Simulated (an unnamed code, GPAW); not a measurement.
## Polarisability and absorbance of two-dimensional CaH2O2 (model structure)

Wanted: the polarisability per area and the absorbance of a CaH2O2 (model structure) sheet. The cell was made here by substitution or stacking, whether or not such a phase is known. The cell is first relaxed with the unnamed code.

Main program and level: GPAW 26.7.0; DFT, RPBE, plane-wave PAW (GPAW data sets), scalar-relativistic, RPA, optical limit.

This is a report of a sequence of runs, with most program output left out.

## Step 1: Starting point

The cell holds 5 atoms: 1 Ca, 2 O and 2 H. Its edges and angles: a = 3.444 Å, b = 3.444 Å, c = 32.502 Å, α = 90.0°, β = 90.0°, γ = 60.0°. All Mg replaced by Ca in a single layer of MgH2O2. Vacuum lies along c. The height across the vacuum is the one that the program set for its solve, not the one typed.

## Step 2: Relaxation

The structure was built or cut out here, so it is relaxed before any spectrum is computed.

This step: DFT, RPBE, plane-wave PAW, default files, scalar-relativistic, relaxation (unnamed code).

The input, input.yaml:

```yaml
crystal:
  lattice:
    - [3.4440059709, -5.0e-10, 0.0]
    - [1.72200299, 2.982596659, 0.0]
    - [0.0, 0.0, 19.9770838]
  atoms:
    - { symbol: Ca, position: [0.3333333333, 0.3333333333, 0.5] }
    - { symbol: O, position: [3.33333e-05, 3.33333e-05, 0.55723779] }
    - { symbol: O, position: [0.6666333333, 0.6666333333, 0.44276221] }
    - { symbol: H, position: [0.9717333333, 0.9717333333, 0.60890099] }
    - { symbol: H, position: [0.6949333333, 0.6949333333, 0.39109901] }
  periodic: [true, true, false]
kpoints:
  mp_grid: { grid: [8, 8, 1] }
scf:
  occupations: { method: fermi_dirac, width: 0.05 }
hamiltonian:
  xc: rpbe
output:
  forces: true
  stress: true
  write_density: true
  write_potential: true
  elf: true
  volumetric_format: npy
relax:
  f_tol: 0.02
  max_steps: 50
  cell: {}
```

Launch:

```
$ dft run input.yaml --threads 1 --pin off --max-ram 4096MiB --backend cpu --events-out ev --progress --plain --runs-dir out
```

Run time: 47 s. Hardware: 1 thread of AMD EPYC 9R45, shared host; peak memory 0.61 GiB.

With the open boundary the program solves in a cell lengthened to 32.5 Å along the normal; volumes below are of that cell.

Step by step:

| step | energy less that of the first step (eV) | largest force component (eV/Å) | volume (Å³) |
| --- | --- | --- | --- |
| 1 | 0.0000 | 3.6812 | 333.86 |
| 2 | -0.4512 | 1.1141 | 359.24 |
| 3 | -0.4815 | 0.5666 | 377.04 |
| 4 | -0.4977 | 0.0852 | 375.27 |
| 5 | -0.5000 | 0.0087 | 374.52 |
| 6* | -0.5452 | 0.0017 | 374.52 |
| 7 | -0.5469 | 0.0568 | 379.73 |
| 8 | -0.5457 | 0.1022 | 383.21 |
| 9 | -0.5461 | 0.0013 | 383.09 |
| 10* | -0.5513 | 0.0015 | 383.09 |

Relaxation steps marked * repeat the geometry before them on a plane-wave basis chosen anew for their cell, so energy and pressure can jump there.

The run keeps the 4 symmetry operations that it works with, so distortions that break them were not tested.

| cell as run | before | after | change |
| --- | --- | --- | --- |
| a (Å) | 3.444 | 3.690 | +7.1 % |
| b (Å) | 3.444 | 3.690 | +7.1 % |
| γ (°) | 60.00 | 59.96 | -0.1 % |

The atoms that moved most (Å, along periodic axes as changes of fractional coordinates times the final cell, across vacuum about the mean position):

| atom | dx | dy | dz | length |
| --- | --- | --- | --- | --- |
| H4 | 0.157 | 0.091 | -0.066 | 0.193 |
| H5 | -0.157 | -0.091 | 0.066 | 0.193 |

The relaxed structure:

```cif
data_structure
_symmetry_space_group_name_H-M 'P 1'
_symmetry_Int_Tables_number 1
_cell_length_a 3.6899
_cell_length_b 3.6899
_cell_length_c 32.5021
_cell_angle_alpha 90.000
_cell_angle_beta 90.000
_cell_angle_gamma 59.960
_cell_volume 383.09
loop_
_atom_site_label
_atom_site_type_symbol
_atom_site_fract_x
_atom_site_fract_y
_atom_site_fract_z
_atom_site_occupancy
Ca1 Ca 0.33333 0.33333 0.30732 1
O2 O 0.00015 0.00015 0.34246 1
O3 O 0.66652 0.66652 0.27218 1
H4 H 0.00011 0.00011 0.37222 1
H5 H 0.66656 0.66656 0.24242 1
```

The relaxation ends with a largest force component of 0.0015 eV/Å.

## Step 3: Ground state

The self-consistent density comes first; it also tells whether there is a gap, which decides the occupations and the need for a Drude term.

This step: DFT, RPBE, plane-wave PAW (GPAW data sets), scalar-relativistic, ground state (GPAW 26.7.0).

The cell differs from the one that the last finished run ended in (c 32.502 → 19.977 Å).

The input, gs.py:

```python
from ase import Atoms
from ase.dft.bandgap import bandgap
from gpaw import GPAW, PW, FermiDirac

atoms = Atoms(['Ca', 'O', 'O', 'H', 'H'],
              cell=[[3.689931028628, 0.001303049684, 0.000000000000],
                    [1.846093993800, 3.194922481067, 0.000000000000],
                    [0.000000000000, 0.000000000000, 19.977083800000]],
              scaled_positions=[[0.333333333333, 0.333333333333, 0.500000000000],
                                [0.000148375433, 0.000148375433, 0.557171623500],
                                [0.666518291233, 0.666518291233, 0.442828376500],
                                [0.000110016733, 0.000110016733, 0.605584618400],
                                [0.666556649933, 0.666556649933, 0.394415381600]],
              pbc=[True, True, False])
atoms.calc = GPAW(mode=PW(450), xc='RPBE', kpts={'size': (7, 7, 1), 'gamma': True},
                  occupations=FermiDirac(0.05), maxiter=150, txt='gs.txt')
print('energy (eV)', atoms.get_potential_energy())
print('Fermi level (eV)', atoms.calc.get_fermi_level())
print('valence electrons', atoms.calc.get_number_of_electrons())
print('gap (eV)', bandgap(atoms.calc, output=None)[0])
print('direct gap (eV)', bandgap(atoms.calc, direct=True, output=None)[0])
atoms.calc.write('gs.gpw')
```

Launch:

```
$ OMP_NUM_THREADS=1 python gs.py
```

This step gave:

| Property | Result |
| --- | --- |
| energy | -25.70 eV |
| Fermi energy | -2.464 eV |
| gap on the k-mesh | 3.651 eV |
| direct gap on the mesh | 3.651 eV |
| electrons | 24 |

There is a gap, 3.65 eV on this mesh (points off the mesh can give less), so no carriers' term is needed.

## Step 4: Bands for the response

The response needs many more empty bands than the density does.

This step: DFT, RPBE, plane-wave PAW (GPAW data sets), scalar-relativistic, bands at fixed density (GPAW 26.7.0).

The input, nscf.py:

```python
from ase.dft.bandgap import bandgap
from gpaw import GPAW, FermiDirac

calc = GPAW('gs.gpw').fixed_density(kpts={'size': (18, 18, 1), 'gamma': True}, nbands=65, convergence={'bands': 59},
                                    occupations=FermiDirac(0.001), txt='nscf.txt')
print('gap (eV)', bandgap(calc, output=None)[0])
print('direct gap (eV)', bandgap(calc, direct=True, output=None)[0])
print('top band over the Fermi level (eV)', min(calc.get_eigenvalues(kpt=k)[58] for k in range(len(calc.get_ibz_k_points()))) - calc.get_fermi_level())
calc.write('full.gpw', mode='all')
```

Launch:

```
$ OMP_NUM_THREADS=1 python nscf.py
```

## Step 5: Dielectric function, RPA

Local fields let the induced charge screen the field inside the cell, which as a rule lowers ε, most along directions where the density is uneven.

This step: DFT, RPBE, plane-wave PAW (GPAW data sets), scalar-relativistic, RPA, optical limit (GPAW 26.7.0).

The input, df.py:

```python
from gpaw.response.df import DielectricFunction

df = DielectricFunction('full.gpw', frequencies={'type': 'nonlinear', 'domega0': 0.03, 'omega2': 8},
                        ecut=50,
                        eta=0.1,
                        nbands=59,
                        truncation='2D',
                        txt='df.txt')
for direction in ['x', 'y', 'z']:
    df.get_polarizability(xc='RPA', direction=direction, filename=f'df_{direction}.csv')
```

Launch:

```
$ OMP_NUM_THREADS=1 python df.py
```

Numbers from this step:

| Property | Result |
| --- | --- |
| static polarisability along x | 0.5600 Å |
| strongest absorbance peak | 9.912 eV |
| peak absorbance | 7.781 % |

The absorbance of the free sheet, E ∥ x or y has structure finer than the step of the table below, so its rows give means over 1 eV, whole bins alone (the curve runs from 0 to 19.9 eV). Peaks (eV: height): 9.9: 7.77, 13.9: 4.39, 18.7: 3.50.

Values under the direct gap are tails of Lorentzian lines. Table of absorbance of the free sheet, E ∥ x or y by photon energy; means over each step:

| photon energy (eV) | absorbance of the free sheet, E ∥ x or y (%) |
| --- | --- |
| 1 | 0.00131 |
| 2 | 0.00642 |
| 3 | 0.0381 |
| 4 | 0.552 |
| 5 | 0.741 |
| 6 | 0.931 |
| 7 | 2.46 |
| 8 | 3.98 |
| 9 | 4.29 |
| 10 | 6.83 |
| 11 | 3.46 |
| 12 | 3.10 |
| 13 | 3.11 |
| 14 | 3.75 |
| 15 | 2.87 |
| 16 | 2.54 |
| 17 | 2.59 |
| 18 | 2.91 |
| 19 | 3.24 |

The Im polarisability per area has structure finer than the step of the table below, so its rows give means over 0.5 eV, whole bins alone (the curve runs from 0 to 19.9 eV). Peaks (eV: height): E ∥ x or y 7.97: 0.904, 9.89: 1.34, 13.77: 0.522; E ∥ z 12.34: 0.338, 13.17: 0.319, 15.73: 0.289, 19.57: 0.324.

Values under the direct gap are tails of Lorentzian lines. Table of Im polarisability per area by photon energy; means over each step:

| photon energy (eV) | E ∥ x or y (Å) | E ∥ z (Å) |
| --- | --- | --- |
| 0.5 | 8.8e-4 | 1.1e-4 |
| 1.0 | 0.00185 | 2.3e-4 |
| 1.5 | 0.00305 | 3.5e-4 |
| 2.0 | 0.00472 | 5.0e-4 |
| 2.5 | 0.00759 | 6.7e-4 |
| 3.0 | 0.0149 | 9.2e-4 |
| 3.5 | 0.0934 | 0.00139 |
| 4.0 | 0.251 | 0.00409 |
| 4.5 | 0.198 | 0.0133 |
| 5.0 | 0.246 | 0.0199 |
| 5.5 | 0.241 | 0.0233 |
| 6.0 | 0.226 | 0.0255 |
| 6.5 | 0.336 | 0.0269 |
| 7.0 | 0.543 | 0.0291 |
| 7.5 | 0.796 | 0.0403 |
| 8.0 | 0.856 | 0.0737 |
| 8.5 | 0.709 | 0.0692 |
| 9.0 | 0.777 | 0.0672 |
| 9.5 | 0.976 | 0.0934 |
| 10.0 | 1.26 | 0.117 |
| 10.5 | 0.842 | 0.155 |
| 11.0 | 0.467 | 0.166 |
| 11.5 | 0.481 | 0.178 |
| 12.0 | 0.417 | 0.265 |
| 12.5 | 0.373 | 0.322 |
| 13.0 | 0.396 | 0.296 |
| 13.5 | 0.423 | 0.253 |
| 14.0 | 0.461 | 0.221 |
| 14.5 | 0.350 | 0.189 |
| 15.0 | 0.303 | 0.187 |
| 15.5 | 0.292 | 0.228 |
| 16.0 | 0.248 | 0.249 |
| 16.5 | 0.237 | 0.211 |
| 17.0 | 0.255 | 0.201 |
| 17.5 | 0.241 | 0.203 |
| 18.0 | 0.266 | 0.199 |
| 18.5 | 0.284 | 0.225 |
| 19.0 | 0.275 | 0.291 |
| 19.5 | 0.263 | 0.315 |

Re polarisability per area against photon energy:

| photon energy (eV) | E ∥ x or y (Å) | E ∥ z (Å) |
| --- | --- | --- |
| 0.0 | 0.560 | 0.239 |
| 0.5 | 0.562 | 0.239 |
| 1.0 | 0.569 | 0.240 |
| 1.5 | 0.581 | 0.241 |
| 2.0 | 0.600 | 0.243 |
| 2.5 | 0.629 | 0.246 |
| 3.0 | 0.680 | 0.250 |
| 3.5 | 0.804 | 0.256 |
| 4.0 | 0.688 | 0.265 |
| 4.5 | 0.635 | 0.273 |
| 5.0 | 0.670 | 0.273 |
| 5.5 | 0.650 | 0.273 |
| 6.0 | 0.728 | 0.277 |
| 6.5 | 0.856 | 0.286 |
| 7.0 | 1.000 | 0.298 |
| 7.5 | 0.723 | 0.319 |
| 8.0 | 0.516 | 0.318 |
| 8.5 | 0.393 | 0.291 |
| 9.0 | 0.570 | 0.330 |
| 9.5 | 0.490 | 0.339 |
| 10.0 | -0.00154 | 0.345 |
| 10.5 | -0.528 | 0.361 |
| 11.0 | -0.219 | 0.318 |
| 11.5 | -0.120 | 0.354 |
| 12.0 | -0.110 | 0.381 |
| 12.5 | -0.0423 | 0.248 |
| 13.0 | -0.0410 | 0.227 |
| 13.5 | 0.0345 | 0.175 |
| 14.0 | -0.169 | 0.146 |
| 14.5 | -0.143 | 0.178 |
| 15.0 | -0.0975 | 0.199 |
| 15.5 | -0.108 | 0.246 |
| 16.0 | -0.0941 | 0.152 |
| 16.5 | -0.0706 | 0.147 |
| 17.0 | -0.0390 | 0.195 |
| 17.5 | -0.0389 | 0.163 |
| 18.0 | -0.0116 | 0.199 |
| 18.5 | -0.0281 | 0.226 |
| 19.0 | -0.0744 | 0.223 |
| 19.5 | -0.0665 | 0.167 |

## Step 6: Outcome

```
static polarisability along x : 0.560 Å
strongest absorbance peak     : 9.91 eV
peak absorbance               : 7.78 %
```

**Reading.** At this level (RPBE, RPA) the CaH2O2 sheet has a static in-plane polarisability of 0.56 Å and absorbs 0.0 % of green light at normal incidence. In the base run the highest peak of the absorbance is 7.8 % of normally incident light, at 9.91 eV (E ∥ x, up to 20 eV). On the mesh the gap is 3.65 eV and the least direct gap 3.65 eV. Excitons and phonon-assisted transitions are missing; RPBE gaps are as a rule too small, which pulls the onset down and the polarisability up. The sum runs over mesh points, so small or evenly spaced maxima can still be ripples of the mesh. The curves end at 20 eV, about where the summed bands run out. GPAW gives the polarisability directly, with the Coulomb interaction cut off across the sheet. In this version of GPAW the matrix elements of the optical limit are incomplete, which can lower ε − 1 by up to a tenth where first-row anions or d states rule, and shift it by more in d metals.

[Machine, clock and banner lines and Python warnings are left out of the logs.]

[Logs are printed without paths, hosts, clocks, repeated set-up lines and the standing remarks that a program may print on its own settings, such as how far it seeks lower states.]

[Hosts, paths, dates, database ids (printed as entryN), source tags and the programs' standing remarks are cut or masked in the printed files.]
